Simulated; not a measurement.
## Trilayer H-MoS2: surface electronic structure

Aim: the bands that angle-resolved photoemission would see on trilayer H-MoS2, and the vacuum level.

Calculated with an electronic-structure code; DFT, PBEsol, plane-wave PAW, default files, scalar-relativistic, in the first sound run; inputs show where later runs differ.

The database entry behind the starting cell differs from later determinations by our own check (about 0.3 % long), so it need not match the best structure at ambient conditions.

## 1. Set-up

It takes space group P6_3/mmc (No. 194, hexagonal). Conventional cell: a = 3.169 Å, b = 3.169 Å, c = 12.324 Å, α = 90.00°, β = 90.00°, γ = 120.00°. Nearest to Mo lie 6 S at 2.41 Å. Nearest to S lie 3 Mo at 2.41 Å. Farther neighbours and most contacts between anions are not listed.

## 2. The crystal that the slab is cut from

The crystal itself, as given and without relaxation, is the reference for what the surface changes.

Input file input.yaml:

```yaml
crystal:
  lattice:
    - [3.169, 0.0, 0.0]
    - [-1.5845, 2.7444345046, 0.0]
    - [0.0, 0.0, 12.324]
  atoms:
    - { symbol: Mo, position: [0.6666666667, 0.3333333333, 0.75] }
    - { symbol: Mo, position: [0.3333333333, 0.6666666667, 0.25] }
    - { symbol: S, position: [0.6666666667, 0.3333333333, 0.377] }
    - { symbol: S, position: [0.3333333333, 0.6666666667, 0.877] }
    - { symbol: S, position: [0.6666666667, 0.3333333333, 0.123] }
    - { symbol: S, position: [0.3333333333, 0.6666666667, 0.623] }
kpoints:
  mp_grid: { grid: [12, 12, 4] }
scf:
  occupations: { method: fermi_dirac, width: 0.02 }
  n_extra_bands: 12
hamiltonian:
  xc: pbesol
  pseudopotentials: { kind: paw }
output:
  forces: true
  stress: true
  efg: { contact_densities: true }
  dos:
    projected: true
    de: 0.05
    e_range: [-30, 12]
    nscf_kmesh: { grid: [18, 18, 4] }
```

On the command line:

```sh
$ dft run input.yaml --threads 4 --pin off --max-ram 10240MiB --backend cpu --events-out ev --progress --plain --runs-dir out
```

Numbers of over 12 decimals in the logs are rounded to 6 here.

The log of the run:

```text
scf.n_extra_bands = 12 over 26 filled bands (N_el = 52.0): the run solves 38 bands
Mo: output.efg is read without spin–orbit coupling, which moves field gradients at and beside such atoms by some per cent and up to a factor of two; PAW files take it under magnetization.noncollinear and magnetization.spin_orbit
Engine: dft, aarch64-unknown-linux-gnu
Pseudopotentials: kind: paw
Pseudopotential: Mo, paw, valence charge 14, recommended cutoff 420 eV (normal), Mo.paw
Pseudopotential: S, paw, valence charge 6, recommended cutoff 420 eV (normal), S.paw
Functional definition: PBEsol
  exchange = pbesol_x
  correlation = pbesol_c
Crystal: 6 atoms, lattice volume = 107.183 Å³
Basis set: ecut = 420 eV, 2081 PW (Γ), exchange–correlation on 48×48×180 points (8 copies of the dense FFT grid, shifted against one another)
Bands: 38, of which v1, the nominal top of the filled ones, is band 26 counted from 1 (25 counted from 0)
Symmetry: 24 space group operations
Space group: P63/mmc (ITA 194), of the structure as read, at distance tolerance 4.8e-5 Å
k-points: 57 of 576
Non-local potential: Mo, projectors of the file, l = 0: 3, l = 1: 2, l = 2: 2, l = 3: 1
Non-local potential: S, projectors of the file, l = 0: 2, l = 1: 2, l = 2: 2
PAW form: soft (Blöchl's): semilocal exchange-correlation on the pseudo side does not see the compensation charge
PAW frozen core: Mo, regenerated for the run's functional, and the local potential with it (the file was generated under x = pbe(κ = 0.804, μ = 0.219515), c = pbe(β = 0.066725))
PAW frozen core: S, regenerated for the run's functional, and the local potential with it (the file was generated under x = pbe(κ = 0.804, μ = 0.219515), c = pbe(β = 0.066725))
PAW one-centre angular grid: Mo, 590 points (default); XC on 64 Gauss nodes
PAW one-centre angular grid: S, 110 points (default); XC on 64 Gauss nodes
Initial density: superposition of atomic densities (neutral atoms: chi_scale 0, normalization atom), corrected by the library's trained network
Initial wavefunctions: pseudopotential atomic-orbital guess
Functional: x = pbesol(κ = 0.804, μ = 0.123457), c = pbesol(β = 0.046)
SCF iter   1: F=—  HF=-13340.309763 eV  |F-HF|=—  |Δ(HF+E_count)|=         —  Δρ=6.60e-3  dr2=3.14e-2  ethr=1.77e-3  ⟨swp⟩=6.6  Hψ=9735  notcnv=0  defer=16
preconditioner: auto → Resta (q_TF=auto, 2.418 Å⁻¹)  ε∞=5.9  [insulator: Δε(μ)=0.840 eV  Ē_g=9.737 eV  σ=0.020 eV  W_gap=1.00  n_scr=26 (ndim 8)  ℏωp=21.5 eV  f_vac=0.016  D(μ)=0.00/eV (n_scr^D=0)  ε∞_Penn≈5.9]
SCF iter   2: F=—  HF=-13340.312261 eV  |F-HF|=—  |Δ(HF+E_count)|=   2.50e-3  Δρ=3.58e-3  dr2=7.09e-3  ethr=6.04e-5  ⟨swp⟩=2.7  Hψ=4046  notcnv=0  defer=228
SCF iter   3: F=—  HF=-13340.313681 eV  |F-HF|=—  |Δ(HF+E_count)|=   1.42e-3  Δρ=1.74e-3  dr2=1.96e-3  ethr=1.36e-5  ⟨swp⟩=3.0  Hψ=3723  notcnv=0  defer=228
SCF iter   4: F=—  HF=-13340.314129 eV  |F-HF|=—  |Δ(HF+E_count)|=   4.48e-4  Δρ=1.88e-4  dr2=8.74e-5  ethr=3.77e-6  ⟨swp⟩=2.1  Hψ=2849  notcnv=0  defer=228
SCF iter   5: F=—  HF=-13340.314179 eV  |F-HF|=—  |Δ(HF+E_count)|=   5.03e-5  Δρ=5.20e-5  dr2=3.21e-6  ethr=1.68e-7  ⟨swp⟩=2.0  Hψ=2686  notcnv=0  defer=228
SCF iter   6: F=—  HF=-13340.314182 eV  |F-HF|=—  |Δ(HF+E_count)|=   2.86e-6  Δρ=1.49e-5  dr2=3.84e-7  ethr=6.17e-9  ⟨swp⟩=2.0  Hψ=2831  notcnv=0  defer=228
SCF iter   7: F=-13340.314183 eV  HF=-13340.314183 eV  |F-HF|=9.47e-9  |Δ(HF+E_count)|=   4.75e-7  Δρ=3.46e-6  dr2=1.86e-8  ethr=1.92e-10  ⟨swp⟩=10.4  Hψ=9546  notcnv=0
SCF 1 converged in 7 iterations: F = -13340.314183 eV  dr2 = 1.86e-8
  greatest PAW one-centre occupation: 0.999 electrons in one spin orbital (limit 2), on the Mo atom at site 1 (counted from 0), in its partial waves of l = 0
NSCF: frozen V_eff on 111 k-points
SCF converged after 7 iterations
Free energy (F): -13340.314183 eV
Harris-Foulkes:  -13340.314183 eV  (|F-HF|=9.47e-9)
Internal energy: -13340.314183 eV  (E = F + TS)
E sigma→0 (E₀):  -13340.314183 eV
Fermi energy:    11.218712 eV
--- Per-component energies (eV) ---
  E_band       = -316.092044
  E_kinetic    = 1309.841004
  E_local      = -3925.035840  (includes V_loc(G=0)·N_el)
  E_nonlocal   = 402.655186
  E_hartree    = 1506.786001
  E_xc         = -750.418088
  E_vxc        = -807.937724  (∫ρ·V_xc dr)
  E_paw        = -8623.592468  (= ΣΔE_a)
  E_vpaw       = -309.192246  (= ΣTr[D̂ρ^β])
  E_aug_tail   = 0.000074  (compensation charges beyond the density's cutoff)
  E_ewald      = -3261.216446
  E_core_change = 0.666396  (= ΣΔE_core)
  E_smearing   = -0.000000  (= −TS)
  E_closure    = 0.000000  (closes the sum)
  Σ components = -13340.314183   (vs F -13340.314183, Δ=0.00e0)
--- Forces (eV/Å), atoms counted from 1 ---
  atom   1  Mo     0.00000000     0.00000000     0.00000000
  atom   2  Mo    -0.00000000    -0.00000000     0.00000000
  atom   3  S      0.00000000    -0.00000000    -0.31273605
  atom   4  S     -0.00000000     0.00000000    -0.31273605
  atom   5  S      0.00000000    -0.00000000     0.31273605
  atom   6  S     -0.00000000     0.00000000     0.31273605
  max |Σ_I F_I| component: 4.63e-18 eV/Å
--- Stress (GPa, compression-positive) ---
       -3.272392       0.000000       0.000000
       -0.000000      -3.272392      -0.000000
       -0.000000      -0.000000      -2.354167
  P = ⅓ Tr σ = -2.9663 GPa (-29.663 kbar)
--- PAW observables at the nuclei: V_zz in 10²¹ V/m², potentials from the cell's mean, atoms counted from 1 ---
  atom   1  Mo V_zz =    -7.493615   η = 0.0000   by run symmetry: allowed
            electrostatic potential = -6351.057026 V   contact ρ = 594304.775297 e/Å³
  atom   2  Mo V_zz =    -7.493615   η = 0.0000   by run symmetry: allowed
            electrostatic potential = -6351.057026 V   contact ρ = 594304.775297 e/Å³
  atom   3  S  V_zz =    -5.252011   η = 0.0000   by run symmetry: allowed
            electrostatic potential = -1636.463442 V   contact ρ = 19704.384846 e/Å³
  atom   4  S  V_zz =    -5.252011   η = 0.0000   by run symmetry: allowed
            electrostatic potential = -1636.463442 V   contact ρ = 19704.384846 e/Å³
  atom   5  S  V_zz =    -5.252011   η = 0.0000   by run symmetry: allowed
            electrostatic potential = -1636.463442 V   contact ρ = 19704.384846 e/Å³
  atom   6  S  V_zz =    -5.252011   η = 0.0000   by run symmetry: allowed
            electrostatic potential = -1636.463442 V   contact ρ = 19704.384846 e/Å³
--- Band table (eV; the first three rows and the last of 57) ---
  k-point 0: bands = [... 22 lower, 8.6791, 9.6287, 9.6422, 10.8153, 12.9068, 12.9068, 12.9344, 12.9344, ... 8 higher]
  k-point 1: bands = [... 22 lower, 8.6722, 8.9565, 10.1771, 10.7510, 12.9075, 12.9075, 12.9246, 12.9246, ... 8 higher]
  k-point 2: bands = [... 22 lower, 8.6557, 8.6557, 10.5463, 10.5463, 12.9123, 12.9123, 12.9123, 12.9123, ... 8 higher]
  k-point 56: bands = [... 22 lower, 7.9498, 7.9498, 10.0995, 10.0995, 11.8487, 11.8487, 13.0669, 13.0669, ... 8 higher]
```

Run time: 6.8 s. Hardware: 4 threads of Arm Neoverse V2, shared host; peak memory 0.56 GiB; 25 s of CPU time.

The column dr2 measures how far the density is from self-consistency, as an energy; F and HF (Harris–Foulkes) agree once it is small.

Numbers from this step:

```yaml
free_energy: -13340.3142 eV
fermi_energy: 11.22 eV
symmetry_operations: 24
pressure: -2.966 GPa
gap_on_the_k_mesh: 0.8415 eV
zero_of_energy: valence-band maximum
share_of_occupied_states_in_no_projected_shell: 0.0109 of the occupied states in the window
```

This run's widths, added to any smearing of the DOS itself: Gaussian 0.3 eV, Lorentzian 0.1 eV. The intensity by binding energy, zero at the valence-band maximum; values in % of the maximum within 13 eV:

| binding energy (eV) | 21.2 eV | 100 eV | 1486.7 eV | 8047.8 eV |
| --- | --- | --- | --- | --- |
| -1.0 | 0.532 | 0.277 | 0.195 | 0.0515 |
| -0.5 | 0.835 | 0.406 | 0.304 | 0.0765 |
| 0.0 | 2.64 | 1.09 | 0.989 | 0.250 |
| 0.5 | 11.9 | 4.33 | 4.43 | 1.04 |
| 1.0 | 57.0 | 16.8 | 20.6 | 4.09 |
| 1.5 | 91.7 | 32.8 | 32.9 | 6.90 |
| 2.0 | 61.0 | 51.9 | 18.9 | 4.37 |
| 2.5 | 91.9 | 66.3 | 30.8 | 7.69 |
| 3.0 | 59.3 | 32.2 | 20.2 | 4.29 |
| 3.5 | 70.8 | 41.3 | 24.0 | 5.34 |
| 4.0 | 78.6 | 49.3 | 27.8 | 7.58 |
| 4.5 | 77.4 | 56.1 | 29.9 | 11.3 |
| 5.0 | 41.1 | 29.9 | 15.0 | 4.88 |
| 5.5 | 57.4 | 39.0 | 19.5 | 5.11 |
| 6.0 | 80.1 | 50.4 | 27.1 | 6.96 |
| 6.5 | 25.7 | 19.0 | 8.97 | 3.00 |
| 7.0 | 2.68 | 1.91 | 0.977 | 0.333 |
| 7.5 | 0.932 | 0.674 | 0.374 | 0.145 |
| 8.0 | 0.571 | 0.439 | 0.259 | 0.119 |
| 8.5 | 0.400 | 0.339 | 0.214 | 0.117 |
| 9.0 | 0.301 | 0.293 | 0.200 | 0.127 |
| 9.5 | 0.237 | 0.281 | 0.208 | 0.151 |
| 10.0 | 0.193 | 0.298 | 0.238 | 0.194 |
| 10.5 | 0.160 | 0.356 | 0.305 | 0.270 |
| 11.0 | 0.136 | 0.490 | 0.445 | 0.419 |
| 11.5 | - | 0.831 | 0.791 | 0.773 |
| 12.0 | - | 2.17 | 2.14 | 2.12 |
| 12.5 | - | 40.5 | 41.3 | 40.7 |
| 13.0 | - | 85.9 | 83.9 | 85.6 |
| 13.5 | - | 36.4 | 34.0 | 36.7 |
| 14.0 | - | 14.9 | 13.9 | 16.2 |
| 14.5 | - | 10.3 | 9.74 | 12.0 |
| 15.0 | - | 2.23 | 2.13 | 2.62 |
| 15.5 | - | 0.436 | 0.407 | 0.442 |
| 16.0 | - | 0.262 | 0.241 | 0.251 |

Recipe: projected DOS times atomic cross section and asymmetry factor (linear light, 0° from the polarisation), occupied states only, Fermi edge at 300 K, a Lorentzian width of 0.1 eV growing by 0 eV per eV of binding energy, and a resolution of 0.3 eV. Curves are cut 10 eV under the photon energy, above any shell that the free atom's threshold puts out of reach, or at the lower edge of the window: 11.2 eV at 21.2 eV, 16.4 eV at 100 eV, 16.4 eV at 1486.7 eV and 16.4 eV at 8047.8 eV. Matrix elements of the solid and inelastic losses aren't modelled, nor non-dipole terms, which matter above 3 keV.

Share of each shell in the spectrum's area (%), by photon energy:

| shell | 21.2 eV | 100 eV | 1486.7 eV | 8047.8 eV |
| --- | --- | --- | --- | --- |
| Mo 5s | 0.0 | 0.6 | 1.4 | 6.0 |
| Mo 4d | 55.2 | 0.6 | 38.7 | 10.6 |
| S 3s | 0.0 | 31.2 | 41.5 | 78.1 |
| S 3p | 44.7 | 67.7 | 18.2 | 4.9 |

Cross sections used, in Mb an electron:

| shell | 21.2 eV | 100 eV | 1486.7 eV | 8047.8 eV |
| --- | --- | --- | --- | --- |
| Mo 5s | 0.022 | 0.014 | 2.2e-4 | 7.6e-6 |
| Mo 4d | 5.0 | 0.021 | 8.4e-4 | 2.5e-6 |
| S 3s | - | 0.12 | 9.8e-4 | 1.5e-5 |
| S 3p | 1.1 | 0.13 | 2.5e-4 | 8.4e-7 |

## 3. Relaxation

System of this step: MoS2. The cell holds 9 atoms: 6 S and 3 Mo. Cell: a = 3.169 Å, b = 3.169 Å, c = 30.454 Å, α = 90.0°, β = 90.0°, γ = 120.0°. It derives from MoS2. How the cell was made: sheets cut from a layered crystal; 3 sheets. Regions: L1, 1 atom (1 S); L2, 1 atom (1 Mo); L3, 1 atom (1 S); mid, 1 atom (1 Mo); rest, 5 atoms (4 S and 1 Mo). Vacuum lies along c.

The cut or typed positions aren't at rest, and spectra shift with geometry, so the relaxation comes first. A dispersion term is on, which sets the spacing of the sheets.

Input file input.yaml:

```yaml
crystal:
  lattice:
    - [3.169, 0.0, 0.0]
    - [-1.5845, 2.744434505, 0.0]
    - [0.0, 0.0, 30.454296]
  atoms:
    - { symbol: S, position: [0.666666667, 0.333333333, 0.753729326] }
    - { symbol: Mo, position: [0.333333333, 0.666666667, 0.702335986] }
    - { symbol: S, position: [0.666666667, 0.333333333, 0.650942645] }
    - { symbol: S, position: [0.333333333, 0.666666667, 0.55139334] }
    - { symbol: Mo, position: [0.666666667, 0.333333333, 0.5] }
    - { symbol: S, position: [0.333333333, 0.666666667, 0.44860666] }
    - { symbol: S, position: [0.666666667, 0.333333333, 0.349057355] }
    - { symbol: Mo, position: [0.333333333, 0.666666667, 0.297664014] }
    - { symbol: S, position: [0.666666667, 0.333333333, 0.246270674] }
kpoints:
  mp_grid: { grid: [12, 12, 1] }
scf:
  occupations: { method: fermi_dirac, width: 0.02 }
  n_extra_bands: 9
hamiltonian:
  xc: pbesol
  pseudopotentials: { kind: paw }
  dispersion: d3bj
output:
  forces: true
  write_potential: true
  volumetric_format: []
relax:
  f_tol: 0.03
  max_steps: 45
```

The log of the run:

```text
[...]
Crystal: 9 atoms, lattice volume = 264.864 Å³
Basis set: ecut = 420 eV, 5129 PW (Γ), exchange–correlation on 48×48×432 points (8 copies of the dense FFT grid, shifted against one another)
Bands: 48, of which v1, the nominal top of the filled ones, is band 39 counted from 1 (38 counted from 0)
Symmetry: 12 space group operations
[...]
k-points: 19 of 144 (time reversal used)
[...]
SCF iter   1: F=—  HF=-20013.348783 eV  |F-HF|=—  |Δ(HF+E_count)|=         —  Δρ=5.49e-3  dr2=1.42e-1  ethr=1.77e-3  ⟨swp⟩=10.1  Hψ=4505  notcnv=0
[...]
SCF iter   6: F=-20013.349214 eV  HF=-20013.349212 eV  |F-HF|=1.69e-6  |Δ(HF+E_count)|=   3.59e-5  Δρ=3.76e-5  dr2=6.52e-6  ethr=2.88e-8  ⟨swp⟩=12.9  Hψ=9080  notcnv=0
SCF 1 converged in 6 iterations: F = -20013.349214 eV  dr2 = 6.52e-6
  Residual-converged pass: ⟨swp⟩=1.0  Hψ=988  notcnv=0  max |occ|·‖R‖ = 7.0e-9 eV (tolerance 1.0e-8 eV)  dr2=6.52e-6  dr2_onsite=3.04e-8  max |Δocc| = 2.4e-24
[...]
relax step   1: F+E_penalty+E_count = -20013.34921406 eV  Δ(F+E_penalty+E_count) = +0.000e0 eV  max|allowed force component| = 3.844e-1 eV/Å  Δτ_max = 0.0000 Å  (6 SCF iters, dr2 threshold 2.25e-5 eV, accepted)
[...]
iter 1 solved again at ethr=5.02e-4 eV; its pass at ethr=3.10e-3 eV (dr2=3.92e-1 eV) is discarded
[...]
SCF iter   8: F=-20013.411178 eV  HF=-20013.411178 eV  |F-HF|=6.87e-7  |Δ(HF+E_count)|=   6.80e-7  Δρ=1.14e-5  dr2=1.05e-6  ethr=1.18e-8  ⟨swp⟩=12.0  Hψ=7789  notcnv=0
SCF 2 converged in 8 iterations: F = -20013.411178 eV  dr2 = 1.05e-6
[...]
relax step   2: F+E_penalty+E_count = -20013.41117775 eV  Δ(F+E_penalty+E_count) = -6.196e-2 eV  max|allowed force component| = 1.610e-1 eV/Å  Δτ_max = 0.1939 Å  (8 SCF iters, dr2 threshold 9.24e-6 eV, accepted)
[...]
SCF iter   9: F=-20013.431803 eV  HF=-20013.431804 eV  |F-HF|=3.65e-7  |Δ(HF+E_count)|=   4.12e-7  Δρ=9.33e-6  dr2=6.04e-7  ethr=2.08e-9  ⟨swp⟩=10.5  Hψ=8094  notcnv=0
SCF 3 converged in 9 iterations: F = -20013.431803 eV  dr2 = 6.04e-7
relax step   3: F+E_penalty+E_count = -20013.43180349 eV  Δ(F+E_penalty+E_count) = -2.063e-2 eV  max|allowed force component| = 1.039e-1 eV/Å  Δτ_max = 0.1949 Å  (9 SCF iters, dr2 threshold 1.62e-6 eV, accepted)
[...]
relax step   4: F+E_penalty+E_count = -20013.43303517 eV  Δ(F+E_penalty+E_count) = -1.232e-3 eV  max|allowed force component| = 5.813e-3 eV/Å  Δτ_max = 0.0176 Å  (6 SCF iters, dr2 threshold 1.89e-6 eV, accepted)
[...]
SCF iter   2: F=-20013.433035 eV  HF=-20013.433035 eV  |F-HF|=3.82e-9  |Δ(HF+E_count)|=   6.23e-6  Δρ=3.19e-6  dr2=6.54e-8  ethr=1.28e-10  ⟨swp⟩=8.9  Hψ=6693  notcnv=0
SCF 5 converged in 2 iterations: F = -20013.433035 eV  dr2 = 6.54e-8
relax step   5: F+E_penalty+E_count = -20013.43303519 eV  Δ(F+E_penalty+E_count) = -1.796e-8 eV  max|allowed force component| = 5.807e-3 eV/Å  Δτ_max = 0.0000 Å  (2 SCF iters, accepted)
NSCF: frozen V_eff on 19 k-points
the band table was solved once a step of the walk had ended and its energy, with any forces and stress, was formed, with the checks that follow a solve (4539 applications of the Hamiltonian). They found nothing against the state; the energy, forces and stress were not computed again (output.eigenvalues in the input reference)
SCF converged after 2 iterations
Free energy (F): -20013.433035 eV
[...]
Internal energy: -20013.433035 eV  (E = F + TS)
E sigma→0 (E₀):  -20013.433035 eV
Fermi energy:    5.040634 eV
[...]
--- Forces (eV/Å), atoms counted from 1 ---
  atom   1  S      0.00000000    -0.00000000     0.00263462
  atom   2  Mo     0.00000000    -0.00000000     0.00307834
  atom   3  S      0.00000000    -0.00000000     0.00015307
  atom   4  S      0.00000000     0.00000000     0.00580727
  atom   5  Mo    -0.00000000     0.00000000     0.00000000
  atom   6  S      0.00000000     0.00000000    -0.00580727
  atom   7  S      0.00000000    -0.00000000    -0.00015307
  atom   8  Mo     0.00000000    -0.00000000    -0.00307834
  atom   9  S      0.00000000    -0.00000000    -0.00263462
  max |Σ_I F_I| component: 1.02e-16 eV/Å
--- Band table (eV; the first three rows and the last of 19) ---
  k-point 0: bands = [... 35 lower, 3.0133, 3.5780, 4.3907, 4.6937, 6.5481, 6.5481, 6.5749, 6.5749, ... 5 higher]
  k-point 1: bands = [... 35 lower, 3.1710, 3.5670, 4.2339, 4.4206, 6.4542, 6.4739, 6.4909, 6.5985, ... 5 higher]
  k-point 2: bands = [... 35 lower, 3.1675, 3.4360, 3.7163, 3.7281, 6.1001, 6.2252, 6.3191, 6.3570, ... 5 higher]
  k-point 18: bands = [... 35 lower, 1.8922, 3.6394, 3.7422, 3.8348, 5.4412, 5.4573, 5.4580, 6.3043, ... 5 higher]
--- Relaxed structure (5 steps of the walk, 5 accepted, 0 SCFs on fresh bases) ---
  F+E_penalty+E_count = -20013.43303519 eV   max|allowed force component| = 5.807e-3 eV/Å
  atoms:
    - { symbol: S, position: [0.666667, 0.333333, 0.741803] }
    - { symbol: Mo, position: [0.333333, 0.666667, 0.691085] }
    - { symbol: S, position: [0.666667, 0.333333, 0.640387] }
    - { symbol: S, position: [0.333333, 0.666667, 0.550638] }
    - { symbol: Mo, position: [0.666667, 0.333333, 0.500000] }
    - { symbol: S, position: [0.333333, 0.666667, 0.449362] }
    - { symbol: S, position: [0.666667, 0.333333, 0.359613] }
    - { symbol: Mo, position: [0.333333, 0.666667, 0.308915] }
    - { symbol: S, position: [0.666667, 0.333333, 0.258197] }
```

It took 24 s on 4 threads; peak memory 0.7 GiB; 92 s of CPU time.

Step by step:

| step | energy less that of the first step (eV) | largest force component (eV/Å) |
| --- | --- | --- |
| 1 | 0.0000 | 0.3844 |
| 2 | -0.0620 | 0.1610 |
| 3 | -0.0826 | 0.1039 |
| 4 | -0.0838 | 0.0058 |
| 5 | -0.0838 | 0.0058 |

The run keeps the 12 symmetry operations that it works with, so distortions that break them were not tested.

The atoms that moved most (Å):

| atom | dx | dy | dz | length |
| --- | --- | --- | --- | --- |
| S9 | 0.000 | 0.000 | 0.363 | 0.363 |
| S1 | 0.000 | 0.000 | -0.363 | 0.363 |
| Mo8 | 0.000 | 0.000 | 0.343 | 0.343 |
| Mo2 | 0.000 | 0.000 | -0.343 | 0.343 |
| S7 | 0.000 | 0.000 | 0.321 | 0.321 |
| S3 | 0.000 | 0.000 | -0.321 | 0.321 |
| S6 | 0.000 | 0.000 | 0.023 | 0.023 |
| S4 | 0.000 | 0.000 | -0.023 | 0.023 |

Final coordinates:

```cif
data_structure
_symmetry_space_group_name_H-M 'P 1'
_symmetry_Int_Tables_number 1
_cell_length_a 3.1690
_cell_length_b 3.1690
_cell_length_c 30.4543
_cell_angle_alpha 90.000
_cell_angle_beta 90.000
_cell_angle_gamma 120.000
_cell_volume 264.86
loop_
_atom_site_label
_atom_site_type_symbol
_atom_site_fract_x
_atom_site_fract_y
_atom_site_fract_z
_atom_site_occupancy
S1 S 0.66667 0.33333 0.74180 1
Mo2 Mo 0.33333 0.66667 0.69109 1
S3 S 0.66667 0.33333 0.64039 1
S4 S 0.33333 0.66667 0.55064 1
Mo5 Mo 0.66667 0.33333 0.50000 1
S6 S 0.33333 0.66667 0.44936 1
S7 S 0.66667 0.33333 0.35961 1
Mo8 Mo 0.33333 0.66667 0.30891 1
S9 S 0.66667 0.33333 0.25820 1
```

This step gave:

```yaml
free_energy: -20013.4330 eV
fermi_energy: 5.041 eV
symmetry_operations: 12
gap_on_the_k_mesh: 0.7358 eV
ionisation_potential_upper_face: 5.102 eV
upper_vacuum_level_less_the_lowest_empty_level_kohn_sham_affinity: 4.367 eV
ionisation_potential_lower_face: 5.102 eV
```

The relaxation ends 9.3 meV an atom lower, with a largest force component of 0.0058 eV/Å.

(Part 1 of 3 ends here.)

[Logs are printed without paths, hosts, clocks, repeated set-up lines and the standing remarks that a program may print on its own settings, such as how far it seeks lower states.]

[Hosts, paths, dates, database ids (printed as entryN), source tags and the programs' standing remarks are cut or masked in the printed files.]

[Maps of the electrostatic potential energy from the program leave out the sawtooth potential of an applied field or a dipole correction, so their vacuum need not be flat; work functions include it.]
